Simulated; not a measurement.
## MgO (Fm-3m): C_Mg, q = +2

How does the lattice of MgO (Fm-3m) respond to C_Mg at charge +2, and which states lie at the filling edge? The model is a cell of 54 host atoms with 1 Mg taken out and 1 C put in.

Method: plane-wave PAW DFT, r2SCAN; relaxation and single points of a defect supercell at fixed charge in a uniform background.

### 1. Starting point

The cell holds 54 atoms: 26 Mg, 27 O and 1 C. Its edges and angles: a = 8.925 Å, b = 8.925 Å, c = 8.925 Å, α = 60.0°, β = 60.0°, γ = 60.0°. It derives from MgO (space group Fm-3m). Nearest the centre at fractional (0.667, 0.667, 0.333): C51 at 0.00 Å, O28 at 2.10 Å, O44 at 2.10 Å, O32 at 2.10 Å, O34 at 2.10 Å, O46 at 2.10 Å, O50 at 2.10 Å, Mg9 at 2.98 Å. The cell carries charge +2.

Structure file:

```xyz
54
Lattice="0.0000 6.3112 6.3112 6.3112 0.0000 6.3112 6.3112 6.3112 0.0000" Properties=species:S:1:pos:R:3 pbc="T T T"
Mg    0.0000    0.0000    0.0000
O     2.1037    2.1037    2.1037
Mg    2.1037    2.1037    0.0000
O     4.2075    4.2075    2.1037
Mg    4.2075    4.2075    0.0000
O     6.3112    6.3112    2.1037
Mg    2.1037    0.0000    2.1037
O     4.2075    2.1037    4.2075
Mg    4.2075    2.1037    2.1037
O     6.3112    4.2075    4.2075
Mg    6.3112    4.2075    2.1037
O     8.4150    6.3112    4.2075
Mg    4.2075    0.0000    4.2075
O     6.3112    2.1037    6.3112
Mg    6.3112    2.1037    4.2075
O     8.4150    4.2075    6.3112
Mg    8.4150    4.2075    4.2075
O    10.5187    6.3112    6.3112
Mg    0.0000    2.1037    2.1037
O     2.1037    4.2075    4.2075
Mg    2.1037    4.2075    2.1037
O     4.2075    6.3112    4.2075
Mg    4.2075    6.3112    2.1037
O     6.3112    8.4150    4.2075
Mg    2.1037    2.1037    4.2075
O     4.2075    4.2075    6.3112
Mg    4.2075    4.2075    4.2075
O     6.3112    6.3112    6.3112
Mg    6.3112    6.3112    4.2075
O     8.4150    8.4150    6.3112
Mg    4.2075    2.1037    6.3112
O     6.3112    4.2075    8.4150
Mg    6.3112    4.2075    6.3112
O     8.4150    6.3112    8.4150
Mg    8.4150    6.3112    6.3112
O    10.5187    8.4150    8.4150
Mg    0.0000    4.2075    4.2075
O     2.1037    6.3112    6.3112
Mg    2.1037    6.3112    4.2075
O     4.2075    8.4150    6.3112
Mg    4.2075    8.4150    4.2075
O     6.3112   10.5187    6.3112
Mg    2.1037    4.2075    6.3112
O     4.2075    6.3112    8.4150
Mg    4.2075    6.3112    6.3112
O     6.3112    8.4150    8.4150
Mg    6.3112    8.4150    6.3112
O     8.4150   10.5187    8.4150
Mg    4.2075    4.2075    8.4150
O     6.3112    6.3112   10.5187
C     6.3112    6.3112    8.4150
O     8.4150    8.4150   10.5187
Mg    8.4150    8.4150    8.4150
O    10.5187   10.5187   10.5187
```

Known beforehand: the electronic dielectric constant, 3.24, and the static one, 10.37, from a response run on this crystal (DFPT, PBEsol) at that run's own cell.

The cell's shortest repeat is 8.9 Å.

### 2. Relaxation, r2SCAN

Random displacements of about 0.05 Å break the site symmetry at the start, so that the relaxation can reach a distorted minimum if there is one. Forces are taken at one point at (¼, ¼, ¼). The cell holds 2 electrons fewer than the neutral one, with a uniform background that keeps it neutral on the whole.

Contents of qp2.relax/input.yaml:

```yaml
crystal:
  lattice:
    - [0.0, 2.10374764, 2.10374764]
    - [2.10374764, 0.0, 2.10374764]
    - [2.10374764, 2.10374764, 0.0]
  atoms:
    - { symbol: Mg, position: [0.0, 0.0, 0.0] }
    - { symbol: O, position: [0.5, 0.5, 0.5] }
  supercell: [3, 3, 3]
  defects: [{ substitution: { at: 50, symbol: C } }]
total_charge: 2
basis:
  ecutwfc: 500
  xc_grid: 2
hamiltonian:
  xc: r2scan
  pseudopotentials: { kind: paw, paw: { folder: soft_1 } }
kpoints:
  mp_grid: { grid: [1, 1, 1], shift: [0.25, 0.25, 0.25] }
scf:
  occupations: { method: fixed }
  max_iter: 80
output:
  forces: true
  charged_corrections: { epsilon: 3.24, static_epsilon: 10.37 }
relax:
  f_tol: 0.02
  max_steps: 80
  random_displacement: { amplitude: 0.05, seed: 2441 }
checkpoint:
  write: "../qp2.relax.run"
  compress: false
  write_wavefunctions: true
  write_every: 100000
```

Launch:

```bash
> dft run input.yaml --threads 4 --pin off --max-ram 7536MiB --backend cpu --events-out ev --progress --plain --runs-dir out
```

Numbers of over 12 decimals in the logs are rounded to 6 here.

Output:

```text
[... repeated set-up lines and file paths are left out, and long positions are rounded to six places ...]
Engine: dft, aarch64-unknown-linux-gnu
Pseudopotentials: kind: paw
Pseudopotential: Mg, paw, valence charge 10, recommended cutoff 500 eV (meta_gga), soft_1/Mg.paw
Pseudopotential: O, paw, valence charge 6, recommended cutoff 500 eV (meta_gga), soft_1/O.paw
Pseudopotential: C, paw, valence charge 4, recommended cutoff 500 eV (meta_gga), soft_1/C.paw
Functional definition: r2SCAN
  parameter k0 = 0.174
  parameter k1 = 0.065
  parameter a1 = 4.9479
  exchange = r2scan_x(k0 = k0, k1 = k1, a1 = a1)
  correlation = r2scan_c
Crystal: 54 atoms, lattice volume = 502.776 Å³
Basis set: ecut = 500 eV, 12675 PW (Γ), exchange–correlation on 144×144×144 points (8 copies of the dense FFT grid, shifted against one another)
Bands: 266, of which v1, the nominal top of the filled ones, is band 212 counted from 1 (211 counted from 0)
Symmetry: 1 space group operations
k-points: 1
Non-local potential: Mg, projectors of the file, l = 0: 3, l = 1: 2, l = 2: 1
Non-local potential: O, projectors of the file, l = 0: 2, l = 1: 2, l = 2: 1
Non-local potential: C, projectors of the file, l = 0: 2, l = 1: 2, l = 2: 1
PAW form: soft (Blöchl's): semilocal exchange-correlation on the pseudo side does not see the compensation charge
PAW frozen core: Mg, regenerated for the run's functional (the file was generated under x = pbe(κ = 0.804, μ = 0.219515), c = pbe(β = 0.066725))
PAW frozen core: O, regenerated for the run's functional (the file was generated under x = pbe(κ = 0.804, μ = 0.219515), c = pbe(β = 0.066725))
PAW frozen core: C, regenerated for the run's functional (the file was generated under x = pbe(κ = 0.804, μ = 0.219515), c = pbe(β = 0.066725))
PAW one-centre angular grid: Mg, 302 points (default); XC on 224 Gauss nodes
PAW one-centre angular grid: O, 302 points (default); XC on 160 Gauss nodes
PAW one-centre angular grid: C, 302 points (default); XC on 219 of its mesh's 2255 points in the sphere
Initial density: superposition of atomic densities (chi_scale 0.1, normalization cell, long waves kept (reshape's long-wave potential 0.28 eV rms))
Initial wavefunctions: pseudopotential atomic-orbital guess
Functional: x = r2scan, c = r2scan; τ floored in thin density (d = 2e-4 eV/Å³)
SCF iter   1: F=—  HF=-65783.021117 eV  |F-HF|=—  |Δ(HF+E_count)|=         —  Δρ=1.02e-1  dr2=6.01e1  dr2_τ=2.47e0  ethr=3.10e-3  ⟨swp⟩=5.0  Hψ=761  notcnv=0  defer=52
preconditioner: auto → Resta (q_TF=auto, 2.652 Å⁻¹)  ε∞=3.1  [insulator: Δε(μ)=2.273 eV  Ē_g=16.818 eV  n_scr=168 (ndim 8)  ℏωp=24.3 eV  f_vac=0.000  ε∞_Penn≈3.1]
SCF iter   2: F=—  HF=-65778.770294 eV  |F-HF|=—  |Δ(HF+E_count)|=    4.25e0  Δρ=4.88e-2  dr2=8.10e0  dr2_τ=5.63e-1  ethr=3.10e-3  ⟨swp⟩=4.0  Hψ=478  notcnv=0  defer=50
SCF iter   3: F=—  HF=-65782.189460 eV  |F-HF|=—  |Δ(HF+E_count)|=    3.42e0  Δρ=3.31e-2  dr2=6.30e0  dr2_τ=3.61e-1  ethr=1.91e-3  ⟨swp⟩=3.0  Hψ=453  notcnv=0  defer=50
SCF iter   4: F=—  HF=-65783.541410 eV  |F-HF|=—  |Δ(HF+E_count)|=    1.35e0  Δρ=3.08e-2  dr2=6.26e0  dr2_τ=4.36e-1  ethr=1.49e-3  ⟨swp⟩=2.0  Hψ=395  notcnv=0  defer=50
SCF iter   5: F=—  HF=-65782.667022 eV  |F-HF|=—  |Δ(HF+E_count)|=   8.74e-1  Δρ=1.56e-2  dr2=2.03e0  dr2_τ=4.07e-2  ethr=1.48e-3  ⟨swp⟩=2.0  Hψ=286  notcnv=0  defer=51
SCF iter   6: F=—  HF=-65782.470791 eV  |F-HF|=—  |Δ(HF+E_count)|=   1.96e-1  Δρ=1.89e-2  dr2=2.88e0  dr2_τ=6.25e-2  ethr=4.78e-4  ⟨swp⟩=2.0  Hψ=262  notcnv=0  defer=51
SCF iter   7: F=—  HF=-65782.395514 eV  |F-HF|=—  |Δ(HF+E_count)|=   7.53e-2  Δρ=5.57e-3  dr2=1.33e-1  dr2_τ=2.88e-2  ethr=4.78e-4  ⟨swp⟩=2.0  Hψ=285  notcnv=0  defer=52
SCF iter   8: F=—  HF=-65782.385574 eV  |F-HF|=—  |Δ(HF+E_count)|=   9.94e-3  Δρ=4.89e-3  dr2=1.72e-1  dr2_τ=4.19e-3  ethr=3.13e-5  ⟨swp⟩=2.0  Hψ=299  notcnv=0  defer=52
SCF iter   9: F=—  HF=-65782.378820 eV  |F-HF|=—  |Δ(HF+E_count)|=   6.75e-3  Δρ=1.98e-3  dr2=1.49e-2  dr2_τ=9.92e-4  ethr=3.13e-5  ⟨swp⟩=2.0  Hψ=218  notcnv=0  defer=52
SCF iter  10: F=—  HF=-65782.378612 eV  |F-HF|=—  |Δ(HF+E_count)|=   2.08e-4  Δρ=4.51e-3  dr2=1.35e-1  dr2_τ=3.61e-3  ethr=3.50e-6  ⟨swp⟩=2.0  Hψ=320  notcnv=0  defer=52  recentre
SCF iter  11: F=—  HF=-65782.387243 eV  |F-HF|=—  |Δ(HF+E_count)|=   8.63e-3  Δρ=5.18e-3  dr2=2.25e-1  dr2_τ=5.19e-3  ethr=3.50e-6  ⟨swp⟩=2.0  Hψ=315  notcnv=0  defer=52
SCF iter  12: F=—  HF=-65782.377897 eV  |F-HF|=—  |Δ(HF+E_count)|=   9.35e-3  Δρ=1.82e-3  dr2=1.06e-2  dr2_τ=2.71e-4  ethr=3.50e-6  ⟨swp⟩=2.0  Hψ=323  notcnv=0  defer=52
SCF iter  13: F=—  HF=-65782.381323 eV  |F-HF|=—  |Δ(HF+E_count)|=   3.43e-3  Δρ=4.14e-3  dr2=1.55e-1  dr2_τ=3.47e-3  ethr=2.50e-6  ⟨swp⟩=2.0  Hψ=218  notcnv=0  defer=51  recentre
SCF iter  14: F=—  HF=-65782.377109 eV  |F-HF|=—  |Δ(HF+E_count)|=   4.21e-3  Δρ=1.08e-3  dr2=7.28e-3  dr2_τ=1.69e-4  ethr=2.50e-6  ⟨swp⟩=1.0  Hψ=216  notcnv=0  defer=50
SCF iter  15: F=—  HF=-65782.382223 eV  |F-HF|=—  |Δ(HF+E_count)|=   5.11e-3  Δρ=1.81e-2  dr2=2.43e0  dr2_τ=5.61e-2  ethr=1.72e-6  ⟨swp⟩=1.0  Hψ=216  notcnv=0  defer=50  recentre
SCF iter  16: F=—  HF=-65782.377911 eV  |F-HF|=—  |Δ(HF+E_count)|=   4.31e-3  Δρ=4.76e-3  dr2=1.31e-1  dr2_τ=3.23e-3  ethr=1.72e-6  ⟨swp⟩=1.0  Hψ=216  notcnv=0  defer=50
SCF iter  17: F=—  HF=-65782.377910 eV  |F-HF|=—  |Δ(HF+E_count)|=   1.19e-6  Δρ=1.63e-3  dr2=1.36e-2  dr2_τ=3.55e-4  ethr=1.72e-6  ⟨swp⟩=1.0  Hψ=216  notcnv=0  defer=50
SCF iter  18: F=—  HF=-65782.377564 eV  |F-HF|=—  |Δ(HF+E_count)|=   3.46e-4  Δρ=1.05e-3  dr2=6.13e-3  dr2_τ=1.00e-4  ethr=1.72e-6  ⟨swp⟩=1.0  Hψ=216  notcnv=0  defer=50
SCF iter  19: F=—  HF=-65782.377452 eV  |F-HF|=—  |Δ(HF+E_count)|=   1.12e-4  Δρ=7.01e-4  dr2=3.28e-3  dr2_τ=6.24e-5  ethr=1.45e-6  ⟨swp⟩=1.0  Hψ=216  notcnv=0  defer=50
SCF iter  20: F=—  HF=-65782.377401 eV  |F-HF|=—  |Δ(HF+E_count)|=   5.08e-5  Δρ=4.34e-4  dr2=1.52e-3  dr2_τ=3.06e-5  ethr=7.72e-7  ⟨swp⟩=1.0  Hψ=216  notcnv=0  defer=50
SCF iter  21: F=—  HF=-65782.377389 eV  |F-HF|=—  |Δ(HF+E_count)|=   1.26e-5  Δρ=3.60e-4  dr2=9.05e-4  dr2_τ=2.01e-5  ethr=3.57e-7  ⟨swp⟩=1.0  Hψ=216  notcnv=0  defer=50
SCF iter  22: F=—  HF=-65782.377389 eV  |F-HF|=—  |Δ(HF+E_count)|=   3.99e-7  Δρ=3.70e-4  dr2=9.51e-4  dr2_τ=2.14e-5  ethr=2.13e-7  ⟨swp⟩=1.0  Hψ=216  notcnv=0  defer=50
SCF iter  23: F=—  HF=-65782.377354 eV  |F-HF|=—  |Δ(HF+E_count)|=   3.49e-5  Δρ=4.15e-4  dr2=1.03e-3  dr2_τ=3.44e-5  ethr=2.13e-7  ⟨swp⟩=2.0  Hψ=217  notcnv=0  defer=50
SCF iter  24: F=—  HF=-65782.377438 eV  |F-HF|=—  |Δ(HF+E_count)|=   8.44e-5  Δρ=8.48e-4  dr2=3.41e-3  dr2_τ=8.90e-5  ethr=2.13e-7  ⟨swp⟩=2.0  Hψ=217  notcnv=0  defer=50  recentre
[...]
relax step   4: F+E_penalty+E_count = -65785.96687411 eV  Δ(F+E_penalty+E_count) = -1.015e0 eV  max|allowed force component| = 1.768e0 eV/Å  Δτ_max = 0.1963 Å  (7 SCF iters, dr2 threshold 1.00e-4 eV, accepted)
relax step   5: F+E_penalty+E_count = -65786.93811264 eV  Δ(F+E_penalty+E_count) = -9.712e-1 eV  max|allowed force component| = 4.733e0 eV/Å  Δτ_max = 0.1953 Å  (7 SCF iters, dr2 threshold 1.00e-4 eV, accepted)
relax step   6: F+E_penalty+E_count = -65788.82023755 eV  Δ(F+E_penalty+E_count) = -1.882e0 eV  max|allowed force component| = 4.249e0 eV/Å  Δτ_max = 0.1950 Å  (7 SCF iters, dr2 threshold 1.00e-4 eV, accepted)
relax step   7: F+E_penalty+E_count = -65790.04386320 eV  Δ(F+E_penalty+E_count) = -1.224e0 eV  max|allowed force component| = 2.980e0 eV/Å  Δτ_max = 0.2000 Å  (6 SCF iters, dr2 threshold 1.00e-4 eV, accepted)
relax step   8: F+E_penalty+E_count = -65790.42027708 eV  Δ(F+E_penalty+E_count) = -3.764e-1 eV  max|allowed force component| = 7.294e-1 eV/Å  Δτ_max = 0.2000 Å  (6 SCF iters, dr2 threshold 1.00e-4 eV, accepted)
relax step   9: F+E_penalty+E_count = -65790.28773100 eV  Δ(F+E_penalty+E_count) = +1.325e-1 eV  max|allowed force component| = 5.571e-1 eV/Å  Δτ_max = 0.0752 Å  (6 SCF iters, dr2 threshold 3.33e-5 eV, rejected (line search))
relax step  10: F+E_penalty+E_count = -65790.47904198 eV  Δ(F+E_penalty+E_count) = -5.876e-2 eV  max|allowed force component| = 7.159e-2 eV/Å  Δτ_max = 0.0349 Å  (8 SCF iters, accepted)
relax step  11: F+E_penalty+E_count = -65790.47584499 eV  Δ(F+E_penalty+E_count) = +3.197e-3 eV  max|allowed force component| = 3.787e-1 eV/Å  Δτ_max = 0.0232 Å  (6 SCF iters, rejected (line search))
SCF iter   1: F=—  HF=-65790.477065 eV  |F-HF|=—  |Δ(HF+E_count)|=         —  Δρ=1.03e-3  dr2=2.36e-3  dr2_τ=1.89e-2  ethr=5.21e-6  ⟨swp⟩=5.0  Hψ=578  notcnv=0  defer=52
SCF iter   2: F=—  HF=-65790.479110 eV  |F-HF|=—  |Δ(HF+E_count)|=   2.05e-3  Δρ=5.11e-4  dr2=5.37e-4  dr2_τ=5.22e-5  ethr=5.57e-7  ⟨swp⟩=2.0  Hψ=393  notcnv=0  defer=52
SCF iter   3: F=—  HF=-65790.479246 eV  |F-HF|=—  |Δ(HF+E_count)|=   1.37e-4  Δρ=1.34e-4  dr2=5.56e-5  dr2_τ=8.54e-6  ethr=1.27e-7  ⟨swp⟩=3.0  Hψ=434  notcnv=0  defer=52
SCF iter   4: F=—  HF=-65790.479831 eV  |F-HF|=—  |Δ(HF+E_count)|=   5.84e-4  Δρ=3.56e-5  dr2=4.25e-6  dr2_τ=6.96e-7  ethr=1.31e-8  ⟨swp⟩=3.0  Hψ=430  notcnv=0  defer=48
SCF iter   5: F=—  HF=-65790.479832 eV  |F-HF|=—  |Δ(HF+E_count)|=   1.78e-6  Δρ=1.11e-5  dr2=4.66e-7  dr2_τ=5.68e-8  ethr=1.00e-9  ⟨swp⟩=3.0  Hψ=405  notcnv=0  defer=48
SCF iter   6: F=-65790.479832 eV  HF=-65790.479832 eV  |F-HF|=2.64e-8  |Δ(HF+E_count)|=   1.25e-7  Δρ=4.32e-6  dr2=6.92e-8  dr2_τ=1.09e-8  ethr=2.36e-11  ⟨swp⟩=5.0  Hψ=848  notcnv=0
SCF 12 converged in 6 iterations: F = -65790.479832 eV  dr2 = 6.92e-8
relax step  12: F+E_penalty+E_count = -65790.47983241 eV  Δ(F+E_penalty+E_count) = -7.904e-4 eV  max|allowed force component| = 1.648e-2 eV/Å  Δτ_max = 0.0064 Å  (6 SCF iters, accepted)
NSCF: frozen V_eff on 1 k-points
the band table was solved once a step of the walk had ended and its energy, with any forces and stress, was formed, with the checks that follow a solve (1123 applications of the Hamiltonian). They found nothing against the state; [...]
iter 1 solved again at ethr=1.62e-11 eV; its pass at ethr=3.10e-3 eV (dr2=6.88e-8 eV) is discarded
SCF iter   1: F=—  HF=-65790.479832 eV  |F-HF|=—  |Δ(HF+E_count)|=         —  Δρ=4.32e-6  dr2=6.91e-8  dr2_τ=1.09e-8  ethr=1.62e-11  ⟨swp⟩=1.0  Hψ=738  notcnv=0
SCF iter   2: F=-65790.479832 eV  HF=-65790.479832 eV  |F-HF|=5.38e-9  |Δ(HF+E_count)|=   2.40e-9  Δρ=1.53e-6  dr2=9.63e-9  dr2_τ=1.63e-9  ethr=1.62e-11  ⟨swp⟩=4.0  Hψ=664  notcnv=0
SCF 13 converged in 2 iterations: F = -65790.479832 eV  dr2 = 9.63e-9
NSCF: frozen V_eff on 1 k-points
the band table was solved once a step of the walk had ended and its energy, with any forces and stress, was formed, with the checks that follow a solve (794 applications of the Hamiltonian). They found nothing against the state; [...]
SCF converged after 2 iterations
Free energy (F): -65790.479832 eV
Harris-Foulkes:  -65790.479832 eV  (|F-HF|=5.38e-9)
Internal energy: -65790.479832 eV  (E = F + TS)
E sigma→0 (E₀):  -65790.479832 eV
Fermi energy:    7.828799 eV
--- Per-component energies (eV) ---
  E_band       = -8212.233788
  E_kinetic    = 6596.792353
  E_local      = -45300.254535  (includes V_loc(G=0)·N_el)
  E_nonlocal   = 6486.681509
  E_hartree    = 15165.070305
  E_xc         = -2664.121856
  E_vxc        = -3836.226956  (∫ρ·V_xc dr)
  E_paw        = -12466.034962  (= ΣΔE_a)
  E_vpaw       = -2734.942037  (= ΣTr[D̂ρ^β])
  E_aug_tail   = 0.006915  (compensation charges beyond the density's cutoff)
  E_vtau       = 245.568796  (kinetic-family band-sum trace: ∫τ·v_τ [+ j·A + Jᵃ·Aᵃ] dr)
  E_ewald      = -33607.050967
  E_core_change = -1.568594  (= ΣΔE_core)
  E_smearing   = -0.000000  (= −TS)
  E_closure    = 0.000000  (closes the sum)
  E_deformation_potential = 36.197150  (in the stress; not in F)
  Σ components = -65790.479832   (vs F -65790.479832, Δ=0.00e0)
--- Forces (eV/Å), atoms counted from 1 ---
  atom   1  Mg     0.00763677    -0.00580381    -0.00147964
  atom   2  O      0.00412213     0.01188508     0.00108756
  [... 25 atoms left out ...]
  atom  28  O     -0.00623048     0.00466281     0.00692561
  [... 3 atoms left out ...]
  atom  32  O     -0.00833544    -0.00048120     0.00685910
  [... 1 atom left out ...]
  atom  34  O      0.00382713     0.00364015     0.00406192
  atom  35  Mg    -0.00007463     0.00428966    -0.00396936
  [... 8 atoms left out ...]
  atom  44  O     -0.00087453     0.00156531     0.00233971
  [... 1 atom left out ...]
  atom  46  O     -0.00210838    -0.00531412     0.00054607
  atom  47  Mg    -0.00422847     0.00240997     0.00262434
  [... 2 atoms left out ...]
  atom  50  O     -0.00319026    -0.00021190    -0.00573723
  atom  51  C      0.01369565    -0.00715383    -0.01637894
  [... 1 atom left out ...]
  atom  53  Mg    -0.00294079     0.00743801     0.00455396
  [... 1 atom left out ...]
  max |Σ_I F_I| component: 8.36e-3 eV/Å
--- Charged-cell corrections in eV (Makov–Payne, q = +2.000 e, ε = 10.370) ---
  F (periodic)     = -65790.479832  (uncorrected; the corrections below are reported, never added to it)
  E_corr1          = +1.008752  (monopole, q²α_M/2εL)
  F Makov-Payne    = -65789.471080  (F + E_corr1; no measured alignment; for a localised charge, not one spread in a band: unchecked)
  no potential alignment in this run, which stands beside a crystal: run the host's input off dft write-host-input, and read the two finished runs by dft place-levels (neither reads a slab, a wire or a sheet, whose cell leaves a vacuum)
--- Band table (eV) ---
  k-point 0: bands = ["-67.6620", "-67.6613", "-67.6599", "-67.6227", [... 258 left out ...] "21.1717", "21.2346", "21.2356", "21.3448"]
--- Relaxed structure (12 steps of the walk, 10 accepted, 0 SCFs on fresh bases) ---
  F+E_penalty+E_count = -65790.47983241 eV   max|allowed force component| = 1.648e-2 eV/Å
  atoms:
    - { symbol: Mg, position: [0.002562, 0.001038, -0.001773] }
    - { symbol: O, position: [0.173316, 0.162081, 0.161976] }
    [... 25 atoms left out ...]
    - { symbol: O, position: [0.520602, 0.549670, 0.465251] }
    [... 3 atoms left out ...]
    - { symbol: O, position: [0.520633, 0.799958, 0.214950] }
    [... 1 atom left out ...]
    - { symbol: O, position: [0.519906, 0.800086, 0.465370] }
    - { symbol: Mg, position: [0.312547, 0.665408, 0.691500] }
    [... 8 atoms left out ...]
    - { symbol: O, position: [0.844429, 0.489993, 0.155257] }
    [... 1 atom left out ...]
    - { symbol: O, position: [0.844528, 0.490266, 0.510208] }
    - { symbol: Mg, position: [0.680584, 0.332443, 0.667928] }
    [... 2 atoms left out ...]
    - { symbol: O, position: [0.844505, 0.844935, 0.155554] }
    - { symbol: C, position: [0.535945, 0.711331, 0.376600] }
    [... 1 atom left out ...]
    - { symbol: Mg, position: [0.680618, 0.654178, 0.667916] }
    [... 1 atom left out ...]
```

Wall time 3.1 min (4 threads of Arm Neoverse V1, shared host); peak memory 1.5 GiB; 12 min of CPU time.

Relaxation path:

| step | energy less that of the first step (eV) | largest force component (eV/Å) |
| --- | --- | --- |
| 1 | 0.0000 | 1.5820 |
| 2 | -0.8718 | 1.8204 |
| 3 | -2.5743 | 1.9160 |
| 4 | -3.5896 | 1.7682 |
| 5 | -4.5608 | 4.7333 |
| 6 | -6.4429 | 4.2486 |
| 7 | -7.6665 | 2.9801 |
| 8 | -8.0430 | 0.7294 |
| 9 | -7.9104 | 0.5571 |
| 10 | -8.1017 | 0.0716 |
| 11 | -8.0985 | 0.3787 |
| 12 | -8.1025 | 0.0165 |

Relaxation steps 9, 11 were tried and not accepted.

The atoms that moved most (Å, from the sites as typed, ahead of the random displacement, the mean shift of all atoms taken out):

| atom | dx | dy | dz | length |
| --- | --- | --- | --- | --- |
| C51 | 0.551 | -0.548 | -0.548 | 0.951 |
| O32 | 0.090 | 0.439 | -0.086 | 0.456 |
| O28 | 0.090 | -0.086 | 0.438 | 0.456 |
| O34 | -0.433 | -0.089 | -0.089 | 0.451 |
| Mg33 | -0.031 | -0.146 | -0.146 | 0.208 |
| Mg21 | 0.145 | -0.144 | 0.029 | 0.206 |
| Mg35 | 0.144 | 0.029 | -0.144 | 0.206 |
| O44 | -0.139 | 0.002 | 0.002 | 0.140 |

The largest force component ends at 0.0165 eV/Å, within the tolerance of 0.02 eV/Å. The energy fell by 8.10 eV, counted from the randomly displaced start.

Neighbours of C51 at the end:

| atom | distance (Å) |
| --- | --- |
| O32 | 1.294 |
| O28 | 1.294 |
| O34 | 1.295 |
| Mg35 | 2.471 |
| Mg21 | 2.471 |
| Mg33 | 2.475 |
| O16 | 2.654 |
| O50 | 2.898 |
| O46 | 2.898 |
| O44 | 2.900 |

Among the atoms that came to bonding distance: O28–C51 1.29 Å (from 2.10); O32–C51 1.29 Å (from 2.10); O34–C51 1.29 Å (from 2.10).

(Part 1 of 2 ends here.)

[Logs are printed without paths, hosts, clocks, repeated set-up lines and the standing remarks that a program may print on its own settings, such as how far it seeks lower states.]

[Hosts, paths, dates, database ids (printed as entryN), source tags and the programs' standing remarks are cut or masked in the printed files.]

[A defect's name tells the site on which it was built; relaxed atoms can leave that site.]

[For some hosts the program warned that the k-mesh of the response run may be too coarse for force constants and the static dielectric constant; such warnings are not shown here.]
